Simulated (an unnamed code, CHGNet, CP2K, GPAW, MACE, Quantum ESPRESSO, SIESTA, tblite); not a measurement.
# Quantum ESPRESSO on void in ZrH (64 atoms): settings against a plane-wave reference, part 2 of 2

How do the settings of Quantum ESPRESSO change the result for void in ZrH (64 atoms)? A plane-wave run serves as the yardstick.

Program: Quantum ESPRESSO 7.5; the method stands at each step. Banners, paths, timers and routine set-up lines are dropped from the logs unmarked, and long logs keep their key lines alone; longer cuts are marked.

So far. Step 2 (PBE, sssp-1.3.0-efficiency, 45/360 Ry): Forces lie 0.32 % from the reference's. Step 3 (PBE, gbrv-1.5, 40/200 Ry): Against the first run (0.32 %), the force difference from the reference is 0.41 %.

**4. PBE, sg15-1.2, 60/240 Ry**

Method: Kohn-Sham DFT, PBE, SG15 1.2 norm-conserving pseudopotentials, plane waves.

The pseudopotential files are exchanged too: ./pseudo now holds the set sg15-pbe-1.2.

pw.in

```
&control
  calculation = 'scf'
  pseudo_dir = './pseudo'
  outdir = './tmp'
  disk_io = 'none'
  tprnfor = .true.
  tstress = .true.
/
&system
  ibrav = 0
  nat = 64
  ntyp = 2
  ecutwfc = 60
  ecutrho = 240
  nosym = .true.
  occupations = 'smearing'
  smearing = 'fd'
  degauss = 0.003675
/
&electrons
  conv_thr = 3.2e-07
  electron_maxstep = 100
  mixing_beta = 0.2
  mixing_mode = 'local-TF'
  diagonalization = 'david'
/
ATOMIC_SPECIES
Zr 91.224 Zr.upf
H 1.008 H.upf
CELL_PARAMETERS angstrom
9.72840 0.00000 0.00000
0.00000 9.72840 0.00000
0.00000 0.00000 9.89600
ATOMIC_POSITIONS crystal
[... 64 atom lines left out: the same atoms as in the first run ...]
K_POINTS gamma
```

Launch:

```bash
> OMP_NUM_THREADS=1 mpirun -np 4 pw.x -in pw.in > output.txt
```

The program printed:

```text
[banner, memory and clock lines left out]
Program PWSCF
     gamma-point specific algorithms are used
     one sub-group per band group will be used
     bravais-lattice index     =            0
     lattice parameter (alat)  =      18.3840  a.u.
     unit-cell volume          =    6320.3209 (a.u.)^3
     number of atoms/cell      =           64
     number of atomic types    =            2
[... lines left out ...]
     scf convergence threshold =      3.2E-07
[... lines left out ...]
     number of k points=     1  Fermi-Dirac smearing, width (Ry)=  0.0037
[... lines left out ...]
     total energy              =   -3075.43380613 Ry
[... lines left out ...]
     total energy              =   -3073.80651471 Ry
[... lines left out ...]
     total energy              =   -3074.57523645 Ry
[... lines left out ...]
     c_bands:  2 eigenvalues not converged
[... lines left out ...]
     total energy              =   -3074.61440654 Ry
[... lines left out ...]
     total energy              =   -3074.61440687 Ry
[... lines left out ...]
          k = 0.0000 0.0000 0.0000 ( 24816 PWs)   bands (ev):
   -38.3308 -38.3061 -38.1927 -38.1403 -38.1076 -38.1046 -38.0847 -37.9946
   -37.9804 -37.9706 -37.9503 -37.9250 -37.9135 -37.9102 -37.8951 -37.8710
   -37.8625 -37.8528 -37.8497 -37.8462 -37.8400 -37.8310 -37.8162 -37.7953
[...]
12.2621  12.2731  12.2996  12.3848  12.4312  12.5069  12.5210  12.5977
    12.6837  12.7484  12.8094  12.8250  12.9064  12.9559  12.9584  12.9911
    13.0045  13.0167
     the Fermi energy is    10.9565 ev
!    total energy              =   -3074.61440675 Ry
     estimated scf accuracy    <       0.00000020 Ry
     smearing contrib. (-TS)   =      -0.02488478 Ry
     internal energy E=F+TS    =   -3074.58952197 Ry
     The total energy is F=E-TS. E is the sum of the following terms:
     one-electron contribution =   -1160.14999336 Ry
     hartree contribution      =     685.95847033 Ry
     xc contribution           =    -400.61092468 Ry
     ewald contribution        =   -2199.78707427 Ry
     convergence has been achieved in  23 iterations
     Forces acting on atoms (cartesian axes, Ry/au):
     atom    1 type  1   force =    -0.00736243    0.04571942    0.00008725
     atom    2 type  1   force =    -0.01947921   -0.00512458    0.00836648
     atom    3 type  2   force =    -0.00286543    0.00149214   -0.01020570
[...]
atom   63 type  1   force =     0.00617932   -0.01030266   -0.00269588
     atom   64 type  2   force =    -0.01595304   -0.01121863    0.00469850
     Total force =     0.209124     Total SCF correction =     0.000996
     Computing stress (Cartesian axis) and pressure
          total   stress  (Ry/bohr**3)                   (kbar)     P=      -15.17
  -0.00016902   0.00000184  -0.00001986          -24.86        0.27       -2.92
   0.00000184  -0.00014535   0.00000325            0.27      -21.38        0.48
  -0.00001986   0.00000325   0.00000504           -2.92        0.48        0.74
     Message from routine punch:
     Nothing written, as per user request (disk_io='none')
```

Compared with the plane-wave run:

```yaml
r_m_s_force_component: 0.388 eV/Å
r_m_s_difference_of_force_components: 1.207 meV/Å
longest_difference_of_force_vectors: 5.5 meV/Å
force_difference_over_r_m_s_force: 0.3116 %
slope_of_forces_against_the_reference_s: 1.002
correlation_of_force_components: 1
pressure: -1.517 GPa
pressure_difference: -0.0953 GPa
```

This is a coarse setting, run to see what it loses.

Against the first run (0.32 %), the force difference from the reference is 0.31 % (23 SCF steps against 16).

**5. The ladder**

Differences are against the plane-wave reference, forces as r.m.s. over components; share is that over the reference's r.m.s. force, slope the least-squares factor from reference forces to these. Total energies of different programs have different zeros and aren't compared.

| run | Δ force, r.m.s. (meV/Å) | share (%) | slope | Δ pressure (GPa) | cores | CPU time | memory (GiB) |
| --- | --- | --- | --- | --- | --- | --- | --- |
| reference | - | - | - | - | 4 | 42 s | 1.1 |
| QE PBE, sssp-1.3.0-efficiency, 45/360 Ry | 1.26 | 0.325 | 1.000 | -0.116 | 2 | - | - |
| QE PBE, gbrv-1.5, 40/200 Ry | 1.60 | 0.414 | 0.998 | -0.0623 | 2 | - | - |
| QE PBE, sg15-1.2, 60/240 Ry (coarse) | 1.21 | 0.312 | 1.002 | -0.0953 | 4 | - | - |

Rows marked coarse were listed beforehand as settings not expected to be converged; some can still land near the reference.

CPU time is summed over cores on a shared host, where runs went side by side, so it is rough. Memory under MPI is the largest rank's times the ranks.

**6. What came out**

```
nearest in forces : QE PBE, sg15-1.2, 60/240 Ry (coarse), 0.31 %
```

**Reading.** PBE on plane waves or a grid with other potentials, cutoffs or grids, coarse settings apart, differs from the reference by 0.32 % (QE PBE, sssp-1.3.0-efficiency, 45/360 Ry) to 0.41 % (QE PBE, gbrv-1.5, 40/200 Ry) of the r.m.s. force; this holds the reference's own error, so differences of a few per cent don't tell which side is nearer the exact PBE result (QE's 45 Ry are 612 eV, against the reference's 420 eV). Runs with settings chosen to be coarse differ by 0.31 % (QE PBE, sg15-1.2, 60/240 Ry), their programs' other errors included. The runs have no spin polarisation, so any moments at edges, vacancies or dangling bonds can't form. The electronic-structure runs sample only Γ, in a cell whose shortest periodic width is 10 Å, which is coarse for a cell with partly filled levels.

[Also dropped from logs without a mark: logging warnings of Python, and SIESTA's first energy breakdown and zero terms.]

[Logs are printed without paths, hosts, clocks, repeated set-up lines and the standing remarks that a program may print on its own settings, such as how far it seeks lower states.]

[Hosts, paths, dates, database ids (printed as entryN), source tags and the programs' standing remarks are cut or masked in the printed files.]
